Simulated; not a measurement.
## Optical spectrum of SrBi2O6, level by level

Settings are changed, step by step, from a base run on SrBi2O6.

Method: DFT, PBE, plane-wave PAW, default files, scalar-relativistic, independent-particle optical response without local fields.

Report form: the programs' logs are mostly left out.

## Step 1: Set-up

Symmetry: P-31m, No. 162, trigonal system. Conventional cell: a = 5.541 Å, b = 5.541 Å, c = 5.340 Å, α = 90.00°, β = 90.00°, γ = 120.00°. Bi has 6 O at 2.12 Å nearest. Nearest to Sr lie 6 O at 2.54 Å. Nearest to O lie 2 Bi at 2.12 Å and 1 Sr at 2.54 Å. Farther neighbours and most contacts between anions are not listed.

Coordinates:

```cif
data_structure
_symmetry_space_group_name_H-M 'P-31m'
_symmetry_Int_Tables_number 162
_cell_length_a 5.5406
_cell_length_b 5.5406
_cell_length_c 5.3400
_cell_angle_alpha 90.000
_cell_angle_beta 90.000
_cell_angle_gamma 120.000
_cell_volume 141.97
loop_
_atom_site_label
_atom_site_type_symbol
_atom_site_symmetry_multiplicity
_atom_site_Wyckoff_symbol
_atom_site_fract_x
_atom_site_fract_y
_atom_site_fract_z
_atom_site_occupancy
Bi1 Bi 2 d 0.66667 0.33333 0.50000 1
Sr1 Sr 1 a 0.00000 0.00000 0.00000 1
O1 O 6 k 0.62780 0.62780 0.72360 1
```

## Step 2: Spectrum

The spectrum is a sum over vertical transitions between filled and empty bands at the fixed density, so many empty bands are needed.

The input, input.yaml:

```yaml
crystal:
  lattice:
    - [5.5406, 0.0, 0.0]
    - [-2.7703, 4.7983003522, 0.0]
    - [0.0, 0.0, 5.34]
  atoms:
    - { symbol: Bi, position: [0.6666666667, 0.3333333333, 0.5] }
    - { symbol: Bi, position: [0.3333333333, 0.6666666667, 0.5] }
    - { symbol: Sr, position: [0.0, 0.0, 0.0] }
    - { symbol: O, position: [0.6278, 0.6278, 0.7236] }
    - { symbol: O, position: [0.3722, 0.0, 0.7236] }
    - { symbol: O, position: [0.0, 0.3722, 0.7236] }
    - { symbol: O, position: [0.3722, 0.3722, 0.2764] }
    - { symbol: O, position: [0.0, 0.6278, 0.2764] }
    - { symbol: O, position: [0.6278, 0.0, 0.2764] }
kpoints:
  mp_grid: { grid: [5, 5, 4] }
scf:
  occupations: { method: fixed }
hamiltonian:
  xc: pbe
  pseudopotentials: { kind: paw }
output:
  optics:
    e_range: [0, 14]
    de: 0.05
    sigma: 0.1
    nscf_kmesh: { grid: [6, 6, 4] }
    bands: { spectra_wanted_up_to: 14 }
```

The run is started by

```bash
$ dft run input.yaml --threads 4 --pin off --max-ram 8192MiB --backend cpu --events-out ev --progress --plain --runs-dir out
```

The job ended after 88 s (4 threads of Intel Xeon Platinum 8488C (Sapphire Rapids), shared host; peak memory 1.6 GiB).

Read-outs, printed or worked out from the files:

* electronic dielectric constant ε∞, mean over x, y and z (by symmetry where fewer were run): 5.022
* absorption onset, first axis (α over 10⁴ cm⁻¹, or the direct gap if that lies higher): 1.796 eV
* main peak of Im epsilon, first axis: 7.302 eV
* photocurrent from vertical transitions in a film 500 nm thick on a perfect mirror (two passes), AM1.5G, no front reflection, all carriers collected: 19.59 mA/cm²
* least direct gap on the mesh: 1.691 eV
* bands summed: 83
* spectra valid up to: 24.17 eV
* program's estimate of the k-sum error in Im epsilon: 0.07 %
* electrons in the f-sum: 44.00

The Im ε has structure finer than the step of the table below, so its rows give means over 0.5 eV, whole bins alone (the curve runs from 0 to 14 eV). Peaks (eV: height): E ∥ x or y 3.40: 3.65, 5.10: 3.78, 6.20: 4.43, 7.30: 8.48; E ∥ z 3.05: 3.86, 5.85: 2.33, 7.45: 10.0, 10.95: 3.42.

Table of Im ε by photon energy; means over each step:

| photon energy (eV) | E ∥ x or y | E ∥ z |
| --- | --- | --- |
| 1.0 | 0 | 0 |
| 1.5 | 0.0317 | 0.0244 |
| 2.0 | 0.536 | 0.683 |
| 2.5 | 1.96 | 1.86 |
| 3.0 | 3.31 | 3.41 |
| 3.5 | 3.19 | 2.70 |
| 4.0 | 1.27 | 2.44 |
| 4.5 | 1.82 | 2.24 |
| 5.0 | 3.09 | 1.11 |
| 5.5 | 2.86 | 1.11 |
| 6.0 | 3.38 | 1.95 |
| 6.5 | 3.51 | 1.27 |
| 7.0 | 6.61 | 3.58 |
| 7.5 | 7.13 | 8.63 |
| 8.0 | 4.93 | 5.33 |
| 8.5 | 3.07 | 3.11 |
| 9.0 | 2.61 | 2.79 |
| 9.5 | 1.89 | 3.46 |
| 10.0 | 1.91 | 2.42 |
| 10.5 | 1.86 | 2.53 |
| 11.0 | 2.03 | 2.78 |
| 11.5 | 1.97 | 1.59 |
| 12.0 | 1.97 | 1.82 |
| 12.5 | 2.06 | 1.20 |
| 13.0 | 2.11 | 1.20 |
| 13.5 | 1.85 | 1.34 |

## Step 3: Functional LDA

Another local or semilocal functional on the same cell shows how much of the result is the choice of functional.

This step: DFT, LDA, plane-wave PAW, default files, scalar-relativistic, independent-particle optical response without local fields.

Edit input.yaml of step 2 so:

```diff
@@ -20,3 +20,3 @@
 hamiltonian:
-  xc: pbe
+  xc: lda
   pseudopotentials: { kind: paw }
```

The job ended after 81 s (4 threads; peak memory 1.6 GiB).

This step gave:

```
electronic dielectric constant ε∞, mean over x, y and z (by symmetry where fewer were run)                                                          : 5.222
absorption onset, first axis (α over 10⁴ cm⁻¹, or the direct gap if that lies higher)                                                               : 1.674 eV
main peak of Im epsilon, first axis                                                                                                                 : 7.160 eV
photocurrent from vertical transitions in a film 500 nm thick on a perfect mirror (two passes), AM1.5G, no front reflection, all carriers collected : 23.05 mA/cm²
least direct gap on the mesh                                                                                                                        : 1.566 eV
spectra valid up to                                                                                                                                 : 23.90 eV
electrons in the f-sum                                                                                                                              : 44.01
```

The Im ε, E ∥ x or y has structure finer than the step of the table below, so its rows give means over 0.25 eV, whole bins alone (the curve runs from 0 to 14 eV). Peaks (eV: height): base run 3.400: 3.65, 5.100: 3.78, 6.200: 4.43, 7.300: 8.48; functional LDA 2.850: 3.74, 5.050: 3.82, 6.200: 4.53, 7.150: 9.85.

The runs together, line E ∥ x or y. The Im ε, E ∥ x or y by photon energy; means over each step:

| photon energy (eV) | base run | functional LDA |
| --- | --- | --- |
| 1.25 | 0 | 1.2e-4 |
| 1.50 | 0.00684 | 0.0706 |
| 1.75 | 0.202 | 0.371 |
| 2.00 | 0.476 | 0.737 |
| 2.25 | 1.17 | 1.62 |
| 2.50 | 1.96 | 2.29 |
| 2.75 | 2.76 | 3.28 |
| 3.00 | 3.44 | 3.47 |
| 3.25 | 3.43 | 3.63 |
| 3.50 | 3.41 | 3.19 |
| 3.75 | 2.03 | 1.72 |
| 4.00 | 1.12 | 1.13 |
| 4.25 | 1.20 | 1.24 |
| 4.50 | 1.92 | 1.97 |
| 4.75 | 2.27 | 2.32 |
| 5.00 | 3.24 | 3.43 |
| 5.25 | 3.21 | 2.98 |
| 5.50 | 2.77 | 2.91 |
| 5.75 | 2.93 | 3.08 |
| 6.00 | 3.19 | 3.61 |
| 6.25 | 4.03 | 4.08 |
| 6.50 | 3.02 | 3.88 |
| 6.75 | 4.71 | 6.50 |
| 7.00 | 6.64 | 8.42 |
| 7.25 | 8.14 | 8.71 |
| 7.50 | 7.20 | 6.18 |
| 7.75 | 5.60 | 5.33 |
| 8.00 | 5.02 | 4.38 |
| 8.25 | 3.79 | 3.17 |
| 8.50 | 2.93 | 3.16 |
| 8.75 | 3.02 | 2.85 |
| 9.00 | 2.63 | 2.30 |
| 9.25 | 2.06 | 2.00 |
| 9.50 | 1.87 | 1.98 |
| 9.75 | 1.92 | 1.99 |
| 10.00 | 1.91 | 1.97 |
| 10.25 | 1.91 | 2.02 |
| 10.50 | 1.87 | 1.83 |
| 10.75 | 1.76 | 2.09 |
| 11.00 | 2.06 | 2.21 |
| 11.25 | 2.24 | 1.98 |
| 11.50 | 1.90 | 1.80 |
| 11.75 | 1.85 | 1.98 |
| 12.00 | 2.03 | 2.23 |
| 12.25 | 1.89 | 2.18 |
| 12.50 | 2.02 | 2.42 |
| 12.75 | 2.29 | 2.32 |
| 13.00 | 2.08 | 2.18 |
| 13.25 | 2.04 | 2.03 |
| 13.50 | 1.86 | 1.64 |
| 13.75 | 1.59 | 1.35 |

ε∞ goes from 5.02 to 5.22, the least direct gap goes from 1.69 to 1.57 eV, the onset goes from 1.80 to 1.67 eV and the main peak goes from 7.30 to 7.16 eV, at about the same cost.

## Step 4: Functional r2SCAN

r2SCAN is a meta-GGA; through the kinetic-energy density it tends to open gaps somewhat over a GGA.

This step: DFT, r2SCAN, plane-wave PAW, default files, scalar-relativistic, independent-particle optical response without local fields.

Edit input.yaml of step 3 so:

```diff
@@ -20,3 +20,3 @@
 hamiltonian:
-  xc: lda
+  xc: r2scan
   pseudopotentials: { kind: paw }
```

The job ended after 97 s (4 threads; peak memory 2 GiB).

Numbers from this step:

```
electronic dielectric constant ε∞, mean over x, y and z (by symmetry where fewer were run)                                                          : 4.534
absorption onset, first axis (α over 10⁴ cm⁻¹, or the direct gap if that lies higher)                                                               : 2.163 eV
main peak of Im epsilon, first axis                                                                                                                 : 8.034 eV
photocurrent from vertical transitions in a film 500 nm thick on a perfect mirror (two passes), AM1.5G, no front reflection, all carriers collected : 11.37 mA/cm²
least direct gap on the mesh                                                                                                                        : 2.041 eV
bands summed                                                                                                                                        : 82
spectra valid up to                                                                                                                                 : 24.84 eV
program's estimate of the k-sum error in Im epsilon                                                                                                 : 0.09 %
electrons in the f-sum                                                                                                                              : 44.99
```

The Im ε, E ∥ x or y has structure finer than the step of the table below, so its rows give means over 0.5 eV, whole bins alone (the curve runs from 0 to 14 eV). Peaks (eV: height): base run 3.40: 3.65, 5.10: 3.78, 6.20: 4.43, 7.30: 8.48; functional r2SCAN 3.80: 3.49, 5.50: 3.45, 6.65: 4.08, 8.05: 6.62, 13.50: 2.34.

The runs together, line E ∥ x or y. The Im ε, E ∥ x or y by photon energy; means over each step:

| photon energy (eV) | base run | functional r2SCAN |
| --- | --- | --- |
| 1.0 | 0 | 0 |
| 1.5 | 0.0317 | 0 |
| 2.0 | 0.536 | 0.0901 |
| 2.5 | 1.96 | 0.711 |
| 3.0 | 3.31 | 2.09 |
| 3.5 | 3.19 | 3.03 |
| 4.0 | 1.27 | 2.60 |
| 4.5 | 1.82 | 1.20 |
| 5.0 | 3.09 | 2.08 |
| 5.5 | 2.86 | 3.03 |
| 6.0 | 3.38 | 2.64 |
| 6.5 | 3.51 | 3.33 |
| 7.0 | 6.61 | 2.92 |
| 7.5 | 7.13 | 5.09 |
| 8.0 | 4.93 | 6.28 |
| 8.5 | 3.07 | 5.01 |
| 9.0 | 2.61 | 3.07 |
| 9.5 | 1.89 | 2.63 |
| 10.0 | 1.91 | 1.98 |
| 10.5 | 1.86 | 1.71 |
| 11.0 | 2.03 | 1.78 |
| 11.5 | 1.97 | 1.77 |
| 12.0 | 1.97 | 1.98 |
| 12.5 | 2.06 | 1.70 |
| 13.0 | 2.11 | 1.98 |
| 13.5 | 1.85 | 2.12 |

ε∞ goes from 5.02 to 4.53, the least direct gap goes from 1.69 to 2.04 eV, the onset goes from 1.80 to 2.16 eV and the main peak goes from 7.30 to 8.03 eV, at about the same cost.

## Step 5: Static response with local fields, r2SCAN

Perturbation theory gives the static response with local fields and the functional's kernel, and it needs no empty bands.

This step: DFT, r2SCAN, plane-wave PAW, default files, scalar-relativistic, static field response by perturbation theory with local fields.

Edit input.yaml of step 4 so:

```diff
@@ -22,8 +22,2 @@
   pseudopotentials: { kind: paw }
-output:
-  optics:
-    e_range: [0, 14]
-    de: 0.05
-    sigma: 0.1
-    nscf_kmesh: { grid: [6, 6, 4] }
-    bands: { spectra_wanted_up_to: 14 }
+dielectric: {}
```

Elapsed: 2 min, on 4 threads; peak memory 2.4 GiB.

Read-outs, printed or worked out from the files:

| Quantity | Value |
| --- | --- |
| electronic dielectric constant ε∞, mean over x, y and z (by symmetry where fewer were run) | 4.109 |

ε∞ with local fields:

```
4.51 0.00 0.00
0.00 4.51 0.00
0.00 0.00 3.31
```

Diagonal elements. Born, by row:

| atom | Z*xx (e) | Z*yy (e) | Z*zz (e) |
| --- | --- | --- | --- |
| Bi1 | 5.262 | 5.262 | 2.557 |
| Bi2 | 5.262 | 5.262 | 2.557 |
| Sr3 | 2.521 | 2.521 | 3.212 |
| O4 | -2.428 | -1.92 | -1.387 |
| O5 | -1.667 | -2.682 | -1.387 |
| O6 | -2.428 | -1.92 | -1.387 |
| O7 | -2.428 | -1.92 | -1.387 |
| O8 | -2.428 | -1.92 | -1.387 |
| O9 | -1.667 | -2.682 | -1.387 |

The principal values of the ε∞ with local fields are 3.31, 4.51 and 4.51.

## Step 6: Cost and result

Missteps, static runs and runs along another axis are left out of this table.

Times are for 4 threads of Intel Xeon Platinum 8488C (Sapphire Rapids), shared host. The runs compared:

| no. | run | electronic dielectric constant ε∞, mean over x, y and z (by symmetry where fewer were run) | least direct gap on the mesh (eV) | absorption onset, first axis (α over 10⁴ cm⁻¹, or the direct gap if that lies higher) (eV) | main peak of Im epsilon, first axis (eV) | time | memory (GiB) |
| --- | --- | --- | --- | --- | --- | --- | --- |
| 1 | spectrum | 5.022 | 1.691 | 1.796 | 7.302 | 88 s | 1.6 |
| 2 | functional LDA | 5.222 | 1.566 | 1.674 | 7.160 | 81 s | 1.6 |
| 3 | functional r2SCAN | 4.534 | 2.041 | 2.163 | 8.034 | 97 s | 2.0 |

## Step 7: What came out

* electronic dielectric constant ε∞, mean over x, y and z (by symmetry where fewer were run) (independent particles): 5.02
* absorption onset, first axis (α over 10⁴ cm⁻¹, or the direct gap if that lies higher): 1.80 eV
* main peak of Im epsilon, first axis: 7.30 eV
* photocurrent from vertical transitions in a film 500 nm thick on a perfect mirror (two passes), AM1.5G, no front reflection, all carriers collected: 19.6 mA/cm²
* electronic dielectric constant ε∞, mean over x, y and z (by symmetry where fewer were run) (static response with local fields, r2SCAN): 4.11

What this shows: ε∞ moves most in “functional r2SCAN” (-10 %) and “functional LDA” (+4 %). The absorption coefficient passes 10⁴ cm⁻¹ at 1.80 eV, inside the visible range. Across the runs of step 6 the electronic dielectric constant ε∞, mean over x, y and z (by symmetry where fewer were run) runs from 4.53 (functional r2SCAN) to 5.22 (functional LDA). In the base spectrum excitons and phonon-assisted transitions are missing, and so are local fields; PBE gaps are as a rule too small, which pulls the onset down and ε∞ up, while the missing spin-orbit coupling works the other way with such heavy atoms. In the base run ε includes the program's bounded estimate of what the bands above those summed add. Spin-orbit coupling is left out although heavy atoms are present.

[Logs are printed without paths, hosts, clocks, repeated set-up lines and the standing remarks that a program may print on its own settings, such as how far it seeks lower states.]

[Hosts, paths, dates, database ids (printed as entryN), source tags and the programs' standing remarks are cut or masked in the printed files.]
